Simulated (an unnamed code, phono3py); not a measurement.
# SrCl2 (Fm-3m): solver, mesh and scattering choices in phono3py, part 2 of 2

Aim: with force constants in hand, see how mesh, solver, isotopes and boundaries change the conductivity of SrCl2.

What experiment has found for this phase:
- thermal conductivity 2.3 W/m/K near room temperature (given in “Predicting the lattice thermal conductivity of solids by solving the Boltzmann transport equation: AFLOW - AAPL an automated, accurate and efficient framework”, 2017, arXiv:1611.05481)

phono3py 4.10.0; DFT RPBE, scalar-relativistic, plane waves, PAW; phono3py on the unnamed code's force constants.

So far, κ at 300 K (W/m/K): step 2 (relaxation-time solution) 0.959; step 16 (q-mesh of the transport sums 11×11×11, solver LBTE) 0.918; step 17 (solver RTA with coherences (SMM19)) 1.20; step 18 (delta function Gaussian, sigma 0.01 THz) 0.957; step 19 (delta function Gaussian, sigma 0.1 THz) 0.950.

## Step 21: Without the dipole term, third order supercell 2×2×2, supercell 4×4×4

Dropping the dipole term tests how much its part of the interpolation matters for κ.

Input file phono3py.yaml:

```yaml
phono3py:
  version: "4.10.0"
  frequency_unit_conversion_factor: 15.633302
  symmetry_tolerance: 1.00000e-05

physical_unit:
  atomic_mass: "AMU"
  length: "angstrom"

space_group:
  type: "Fm-3m"
  number: 225
  Hall_symbol: "-F 4 2 3"

primitive_matrix:
- [  1.000000000000000,  0.000000000000000,  0.000000000000000 ]
- [  0.000000000000000,  1.000000000000000,  0.000000000000000 ]
- [  0.000000000000000,  0.000000000000000,  1.000000000000000 ]

supercell_matrix:
- [   2,   0,   0 ]
- [   0,   2,   0 ]
- [   0,   0,   2 ]

# [primitive_cell block left out]
unit_cell:
  lattice:
  - [     0.000000000000000,     3.590749273500000,     3.590749273500000 ] # a
  - [     3.590749273500000,     0.000000000000000,     3.590749273500000 ] # b
  - [     3.590749273500000,     3.590749273500000,     0.000000000000000 ] # c
  points:
  - symbol: Sr # 1
    coordinates: [  0.000000000000000,  0.000000000000000,  0.000000000000000 ]
    mass: 87.620000
    reduced_to: 1
  - symbol: Cl # 2
    coordinates: [  0.250000000000000,  0.250000000000000,  0.250000000000000 ]
    mass: 35.450000
    reduced_to: 2
  - symbol: Cl # 3
    coordinates: [  0.750000000000000,  0.750000000000000,  0.750000000000000 ]
    mass: 35.450000
    reduced_to: 3

# [supercell block left out]
phonon_supercell_matrix:
- [   4,   0,   0 ]
- [   0,   4,   0 ]
- [   0,   0,   4 ]

# [phonon_primitive_cell block left out]
# [phonon_supercell block left out]
nac:
  born_effective_charge:
  - # 1 (Sr)
    - [  2.511764927721853,  0.000000000000000,  0.000000000000000 ]
    - [  0.000000000000000,  2.511764927721853,  0.000000000000000 ]
    - [  0.000000000000000,  0.000000000000000,  2.511764927721853 ]
  - # 2 (Cl)
    - [ -1.255882463860927,  0.000000000000000,  0.000000000000000 ]
    - [  0.000000000000000, -1.255882463860927,  0.000000000000000 ]
    - [  0.000000000000000,  0.000000000000000, -1.255882463860927 ]
  - # 3 (Cl)
    - [ -1.255882463860927,  0.000000000000000,  0.000000000000000 ]
    - [  0.000000000000000, -1.255882463860927,  0.000000000000000 ]
    - [  0.000000000000000,  0.000000000000000, -1.255882463860927 ]
  dielectric_constant:
    - [  2.743242472506736,  0.000000000000000,  0.000000000000000 ]
    - [  0.000000000000000,  2.743242472506736,  0.000000000000000 ]
    - [  0.000000000000000,  0.000000000000000,  2.743242472506736 ]
  unit_conversion_factor: 14.399645
```

Command:

```
$ phono3py phono3py.yaml --mesh 15 15 15 --br --isotope --nonac --ts 100 300 600
```

Wall time 11 s (4 threads of Arm Neoverse V1, shared host); peak memory 0.26 GiB.

This step gave:

* κ at 300 K: 0.9516 W/m/K
* κ xx, yy, zz at 300 K: 0.9516, 0.9516, 0.9516 W/m/K

W/m/K. Kappa, by row:

```
T (K)      xx      yy      zz  yz  xz  xy
  100   2.859   2.859   2.859   0   0   0
  300  0.9516  0.9516  0.9516   0   0   0
  600  0.4767  0.4767  0.4767   0   0   0
```

κ at 300 K goes from 0.959 to 0.952 W/(m K). Only the interpolation between the solved wavevectors changes, and the fewer these are, the more it matters.

## Step 22: A changed mass, third order supercell 2×2×2, supercell 4×4×4

Changing one mass at fixed force constants separates the effect of mass from that of bonding.

phono3py.yaml is that of step 21.

Command:

```
$ phono3py phono3py.yaml --mesh 15 15 15 --br --mass 43.810 35.450 35.450 --ts 100 300 600
```

Run time: 8.3 s. Hardware: 4 threads; peak memory 0.26 GiB.

Numbers from this step:

```
κ at 300 K            : 1.402 W/m/K
κ xx, yy, zz at 300 K : 1.402, 1.402, 1.402 W/m/K
```

W/m/K. Kappa, by row:

```
T (K)     xx     yy     zz  yz  xz  xy
  100  4.222  4.222  4.222   0   0   0
  300  1.402  1.402  1.402   0   0   0
  600  0.702  0.702  0.702   0   0   0
```

Without isotope scattering in either run, κ at 300 K goes from 0.962 to 1.40 W/(m K).

## Step 23: Mass disorder, third order supercell 2×2×2, supercell 4×4×4

A typed mass variance takes the place of the natural one on the sites of one element, as a model of more or less disorder.

phono3py.yaml is that of step 22.

Command:

```
$ phono3py phono3py.yaml --mesh 15 15 15 --br --isotope --mv 6.1e-05 0.01 0.01 --ts 50 100 150 200 300 400 500 600 800
```

Wall time 11 s (4 threads); peak memory 0.26 GiB; 39 s of CPU time.

Numbers from this step:

```
κ at 300 K            : 0.9234 W/m/K
κ xx, yy, zz at 300 K : 0.9234, 0.9234, 0.9234 W/m/K
```

W/m/K. Kappa, by row:

```
T (K)      xx      yy      zz  yz  xz  xy
   50   5.519   5.519   5.519   0   0   0
  100   2.656   2.656   2.656   0   0   0
  150   1.796   1.796   1.796   0   0   0
  200   1.364   1.364   1.364   0   0   0
  300  0.9234  0.9234  0.9234   0   0   0
  400  0.6988  0.6988  0.6988   0   0   0
  500  0.5622  0.5622  0.5622   0   0   0
  600  0.4704  0.4704  0.4704   0   0   0
  800  0.3546  0.3546  0.3546   0   0   0
```

κ at 300 K goes from 0.959 in the base run to 0.923 W/(m K).

## Step 24: A faulty attempt, third order supercell 2×2×2, supercell 4×4×4

This input was changed on purpose, to see how the program answers.

phono3py.yaml is that of step 23.

Command:

```
$ phono3py phono3py.yaml --mesh 7 7 7 --br --ts 1
```

It took 1.2 s on 4 threads; peak memory 0.26 GiB; 1.5 s of CPU time.

The run finished. A setting was moved off its sound value on purpose, so it serves as a test and not as the result.

The fault put into the input: 1 K on a mesh that holds no mode populated at that temperature.

## Step 25: Summary of results

```json
{"κ at 300 K, RTA, natural isotopes, mesh 15×15×15": "0.959 W/m/K", "κ at 300 K, RTA, pure, mesh 15×15×15": "0.962 W/m/K", "κ at 300 K, LBTE, mesh 11×11×11": "0.918 W/m/K", "κ at 300 K, with coherences, mesh 15×15×15": "1.20 W/m/K", "κ at 300 K, no dipole term, mesh 15×15×15": "0.952 W/m/K"}
```

On these constants κ of SrCl2 at 300 K is 0.959 W/(m K) in the base run, by relaxation time; smearing and coherences move that between 0.950 and 1.20. The full solution gives 0.918 W/(m K) (phono3py, mesh 11×11×11). On the same constants and mesh the unnamed code's figure, which includes its coherence part, and phono3py's, which doesn't, differ by up to 39 %; with phono3py's own coherence part added, which is defined differently, the largest difference is 1.8 %. The last step of the mesh series (23 to 29) moves κ at 300 K by +1.7 %, while the coarsest mesh gives 53 % of the densest value. Normal processes make 45 % of the three-phonon scattering at 300 K, weighting modes by their heat capacity. A boundary length of 0.03 µm leaves 82 % of κ at 300 K. A boundary length of 0.3 µm leaves 97 % of κ at 300 K. Scaling the mass of Sr by 0.5 at fixed force constants, a model exercise, multiplies the isotope-free κ by 1.46. A mass variance of 0.01 on the Cl sites leaves 96 % of the base value. A measured thermal conductivity near room temperature is 2.3 W/m/K (arXiv:1611.05481); the calculated 0.918 W/m/K differs by -60 %. The relaxed cell is 9 % larger in volume than the database cell, which softens most phonons and usually lowers κ; no run here tested that. Missing scattering can't explain a value that is too low; the supercell, the cutoff, the meshes, the functional and the use of 0 K frequencies can. The cell of these runs is 9 % larger in volume than the database cell; frequencies and all that rests on them shift with it.

[Logs are printed without paths, hosts, clocks, repeated set-up lines and the standing remarks that a program may print on its own settings, such as how far it seeks lower states.]

[Hosts, paths, dates, database ids (printed as entryN), source tags and the programs' standing remarks are cut or masked in the printed files.]

[A step with changed settings may run another functional than the one named; its input shows which.]

[Pressures of single members of a volume series are the stress at the run's cutoff; with an incomplete basis they can lie off −dE/dV of the same runs, and they are not shown converged.]
